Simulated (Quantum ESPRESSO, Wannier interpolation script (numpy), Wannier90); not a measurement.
# Strain and the Hall conductivities of Re, part 2 of 2

Aim: follow the Hall conductivities of Re as the cell is strained.

Quantum ESPRESSO and Wannier90; PBE, plane waves, spinors with spin–orbit coupling; Wannier interpolation.

So far. Step 6 (Sums over the zone): On the meshes from coarse to fine the spin Hall component z:xy at 300 K reads -260, -248 and -254 (hbar/e) S/cm. The last step changes it by about 2 %, so at the Fermi energy the sum has settled for this model. Step 7 (Self-consistent run, Quantum ESPRESSO): The run, held to time reversal, converged; its Fermi energy lies at 26.60 eV on this program's zero.

### 9. Berry-phase sums

Level of this step: Wannier interpolation of PBE plane-wave DFT on spinors with spin-orbit coupling, PseudoDojo norm-conserving fully relativistic potentials; rigid bands, intrinsic parts (Wannier interpolation script (numpy)).

The same sums are made on Wannier90's model.

berry.in

```
seed = w
model = wannier90
reduce_mesh = true
fermi_energy = 26.59881
temperature = 300
threads = 4
electrons = 14
meshes = 24 24 12  54 54 27  78 78 39
outer_window = 16.02 71.77
frozen_window = 16.02 29.6
broadening = 0.05
```

On the command line:

```console
$ python berry.py berry.in
```

Log:

```text
Wannier interpolation of Berry-phase quantities

 bands 74, functions 36, k-points 108 (6 6 3), neighbours 8
 states in the outer window: 64 to 72; frozen: 14 to 20
 subspace: Omega_I = 32.3876 A^2 [...]; least singular value of the projections 4.08e-02; [...]; share on the trial orbitals 0.9766
 total spread 55.9456 A^2
   n      centre (A)                     spread (A^2)
   1    0.0000    1.5502    1.0840     2.1418
   2    0.0000    1.5502    1.0840     2.1418
   3    0.0000    1.5503    1.0840     2.3284
   4    0.0000    1.5503    1.0840     2.3284
   5    0.0000    1.6424    1.0840     2.3525
   6    0.0000    1.6424    1.0840     2.3525
[...]
sums are averaged over 48 operations of the point group (24 with time reversal)
 Fermi level of the model for 14 electrons at 300 K: 26.6262 eV (+27 meV from the typed one)
 model ready after 6 s

 anomalous Hall conductivity at the Fermi level (S/cm)
   mesh            T = 0: yz          zx          xy    |  T: yz          zx          xy       seconds   points summed
   24   24   12          0.0         0.0         0.0  |         0.0         0.0         0.0       5.4      6912
   54   54   27          0.0         0.0         0.0  |         0.0         0.0         0.0       5.0      6480
   78   78   39          0.0         0.0         0.0  |         0.0         0.0         0.0      12.2     15876
 mesh 24 24 12: spin Hall z:xy x:yz y:zx    -289.7    -425.8    -475.7; orbital    5168.6    6591.2    5699.1; Nernst   0.000   0.000   0.000
 mesh 54 54 27: spin Hall z:xy x:yz y:zx    -323.7    -443.3    -493.1; orbital    5151.8    6439.2    5681.8; Nernst   0.000   0.000   0.000
 mesh 78 78 39: spin Hall z:xy x:yz y:zx    -328.1    -436.7    -485.3; orbital    5148.0    6474.1    5683.2; Nernst   0.000   0.000   0.000
 largest part removed by the averaging on the shifted mesh 24 24 12 (noise of model and mesh): ahc 0, shc 52, ohc 28

 at the Fermi level, T = 300 K: states below 13.999, density of states 1.280 /eV a cell
[...]
plasma energies xx yy zz (eV):    6.755    6.755    7.545
[...]
spin Hall conductivity ((hbar/e) S/cm); rows current, columns field
   x         0.0        0.0        0.0
             0.0        0.0     -436.7
             0.0      485.3        0.0
   y         0.0        0.0      436.7
             0.0        0.0        0.0
          -485.3        0.0        0.0
   z         0.0     -328.1        0.0
           328.1        0.0        0.0
             0.0        0.0        0.0
 orbital (atom-centred) Hall conductivity ((hbar/e) S/cm); rows current, columns field
   x         0.0        0.0        0.0
             0.0        0.0     6474.1
             0.0    -5683.2        0.0
   y         0.0        0.0    -6474.1
             0.0        0.0        0.0
          5683.2        0.0        0.0
   z         0.0     5148.0        0.0
         -5148.0        0.0        0.0
             0.0        0.0        0.0
[...]
done after 29 s
```

Run time: 29 s. Hardware: 4 threads of Intel Xeon Platinum 8488C (Sapphire Rapids), shared host; peak memory 0.49 GiB; 1.7 min of CPU time.

Counting electrons on the dense mesh moves the Fermi energy by +27 meV from the typed one; the mesh and smearing of the self-consistent run and the miss of the model all enter. All sums of the script use the moved value.

The model follows the run's bands within 1.5 eV of the Fermi energy to 36 meV r.m.s. and 248 meV at worst, inside the 50 and 400 meV that were set as limits.

On the meshes from coarse to fine the spin Hall component z:xy at 300 K reads -290, -324 and -328 (hbar/e) S/cm. The last step changes it by about 1 %.

### 10. The other members

The remaining members follow the same steps, on meshes that follow the cell. Their meshes and the values on the three meshes of the zone sum are listed; a run whose values don't stand shows the reason.

| run | SCF mesh | Wannier mesh | finest sum | spin Hall value on the three meshes |
| --- | --- | --- | --- | --- |
| volume strain -0.060 | 9×9×5 | 6×6×3 | 78×78×39 | -284, -303, -313 |
| volume strain -0.040 | 9×9×5 | 6×6×3 | 78×78×39 | -270, -274, -288 |
| volume strain -0.020 | 9×9×5 | 6×6×3 | 78×78×39 | -265, -258, -271 |
| volume strain +0.020 | 9×9×5 | 6×6×3 | 78×78×39 | the model could not be checked on a path |
| volume strain +0.040 | 9×9×5 | 6×6×3 | 78×78×39 | the model could not be checked on a path |
| volume strain +0.060 | 9×9×5 | 6×6×3 | 78×78×39 | -215, -206, -202 |
| volume strain +0.080 | 9×9×5 | 6×6×3 | 72×72×36 | -204, -196, -196 |

### 11. The runs together

| run | spin Hall conductivity ((hbar/e) S/cm) | miss along the path near the Fermi energy, r.m.s. (eV) |
| --- | --- | --- |
| unstrained | -254 | 0.0217 |
| volume strain -0.080 | -328 | 0.0356 |
| volume strain -0.060 | -313 | 0.0339 |
| volume strain -0.040 | -288 | 0.0293 |
| volume strain -0.020 | -271 | 0.0261 |
| volume strain +0.060 | -202 | 0.0198 |
| volume strain +0.080 | -196 | 0.0186 |

The runs together, line y:zx. Spin Hall conductivity, y:zx against shift of the Fermi energy, zero at the neutral filling; values in (hbar/e) S/cm:

| shift of the Fermi energy (eV) | unstrained | volume strain -0.080 | volume strain -0.060 | volume strain -0.040 | volume strain -0.020 | volume strain +0.060 |
| --- | --- | --- | --- | --- | --- | --- |
| -1.50 | -1808 | -1643 | -1738 | -1781 | -1804 | -1737 |
| -1.40 | -1756 | -1515 | -1570 | -1617 | -1696 | -1800 |
| -1.25 | -1500 | -1026 | -1231 | -1371 | -1464 | -1634 |
| -1.15 | -1243 | -662 | -822 | -966 | -1123 | -1429 |
| -1.00 | -803 | -815 | -741 | -691 | -722 | -1092 |
| -0.90 | -1032 | -1104 | -1092 | -1045 | -1009 | -952 |
| -0.80 | -1224 | -1089 | -1125 | -1140 | -1177 | -1228 |
| -0.65 | -1010 | -920 | -943 | -950 | -982 | -1122 |
| -0.55 | -886 | -895 | -895 | -887 | -889 | -916 |
| -0.40 | -901 | -814 | -854 | -871 | -893 | -886 |
| -0.30 | -787 | -669 | -699 | -725 | -758 | -835 |
| -0.20 | -663 | -608 | -618 | -625 | -636 | -701 |
| -0.05 | -559 | -519 | -528 | -536 | -541 | -572 |
| 0.00 | -519 | -485 | -493 | -501 | -505 | -529 |
| 0.05 | -471 | -448 | -454 | -460 | -461 | -478 |
| 0.20 | -327 | -303 | -314 | -321 | -321 | -329 |
| 0.30 | -328 | -336 | -343 | -343 | -329 | -325 |
| 0.40 | -316 | -300 | -313 | -316 | -314 | -314 |
| 0.55 | -289 | -243 | -268 | -275 | -286 | -298 |
| 0.65 | -290 | -264 | -279 | -283 | -287 | -291 |
| 0.80 | -273 | -274 | -278 | -279 | -277 | -262 |
| 0.90 | -258 | -264 | -263 | -262 | -262 | -245 |
| 1.00 | -240 | -260 | -258 | -253 | -251 | -230 |
| 1.15 | -221 | -244 | -242 | -240 | -236 | -207 |
| 1.25 | -216 | -232 | -225 | -224 | -222 | -179 |
| 1.40 | -185 | -225 | -216 | -208 | -197 | -108 |
| 1.50 | -138 | -208 | -205 | -202 | -178 | -57.3 |

The three components z:xy, x:yz and y:zx, in (ħ/e) S/cm:

| run | z:xy | x:yz | y:zx |
| --- | --- | --- | --- |
| unstrained | -254 | -513 | -519 |
| volume strain -0.080 | -328 | -437 | -485 |
| volume strain -0.060 | -313 | -454 | -493 |
| volume strain -0.040 | -288 | -477 | -501 |
| volume strain -0.020 | -271 | -491 | -505 |
| volume strain +0.060 | -202 | -556 | -529 |
| volume strain +0.080 | -196 | -588 | -531 |

### 12. A fit, tried on a run left out

If no state crosses the Fermi energy abruptly, the value should move smoothly with the strain ε, and a parabola σ = c0 + c1 ε + c2 ε² should hold the slope and its change. Runs flagged as in doubt, or whose last mesh step exceeds 10 %, are not used. The run “volume strain +0.060” is left out of the fit.

| ε | computed ((hbar/e) S/cm) | fit | residual |
| --- | --- | --- | --- |
| -0.080 | -328 | -330 | 2 |
| -0.060 | -313 | -309 | -4 |
| -0.040 | -288 | -290 | 2 |
| -0.020 | -271 | -271 | 0 |
| 0.000 | -254 | -254 | 0 |
| 0.080 | -196 | -196 | 0 |

Least squares gives c0 = -254.1, c1 = 836.9 and c2 = -1373 (hbar/e) S/cm, with an r.m.s. residual of 1.9. At ε = 0.060 the fit gives (-254.1) + (836.9) × (0.060) + (-1373) × (0.060)² = -209, and the run left out has -202.

### 13. What came out

| Item | Value |
| --- | --- |
| spin Hall conductivity z:xy, unstrained | -254 (hbar/e) S/cm |
| spin Hall conductivity z:xy, volume strain -0.080 | -328 (hbar/e) S/cm |
| spin Hall conductivity z:xy, volume strain -0.060 | -313 (hbar/e) S/cm |
| spin Hall conductivity z:xy, volume strain -0.040 | -288 (hbar/e) S/cm |
| spin Hall conductivity z:xy, volume strain -0.020 | -271 (hbar/e) S/cm |
| spin Hall conductivity z:xy, volume strain +0.060 | -202 (hbar/e) S/cm |
| spin Hall conductivity z:xy, volume strain +0.080 | -196 (hbar/e) S/cm |

**Reading.** The component that moves most, x:yz, spans -588 to -437 (ħ/e) S/cm over the 7 runs whose values stand, and z:xy spans -328 to -196. Atoms moved with the cell and were not relaxed. The fit misses the run left out by 7 (hbar/e) S/cm, against a spread of 132 over the series. All runs share the errors of the recipe, which such a test can't show. Only the intrinsic part is computed; wherever there are carriers, scattering adds side-jump and skew parts of either sign.

[Logs and program files are shortened in this print: banners, set-up blocks, solver, clock and traceback lines can be left out without a mark of their own.]

[Logs are printed without paths, hosts, clocks, repeated set-up lines and the standing remarks that a program may print on its own settings, such as how far it seeks lower states.]

[Hosts, paths, dates, database ids (printed as entryN), source tags and the programs' standing remarks are cut or masked in the printed files.]

[Where a cell is said to come from a database of computed structures, the database is the Materials Project.]

[Lattice constants of own cells that a recipe calls measured were typed without a cited source.]

[This study's Quantum ESPRESSO runs used version 7.5.]
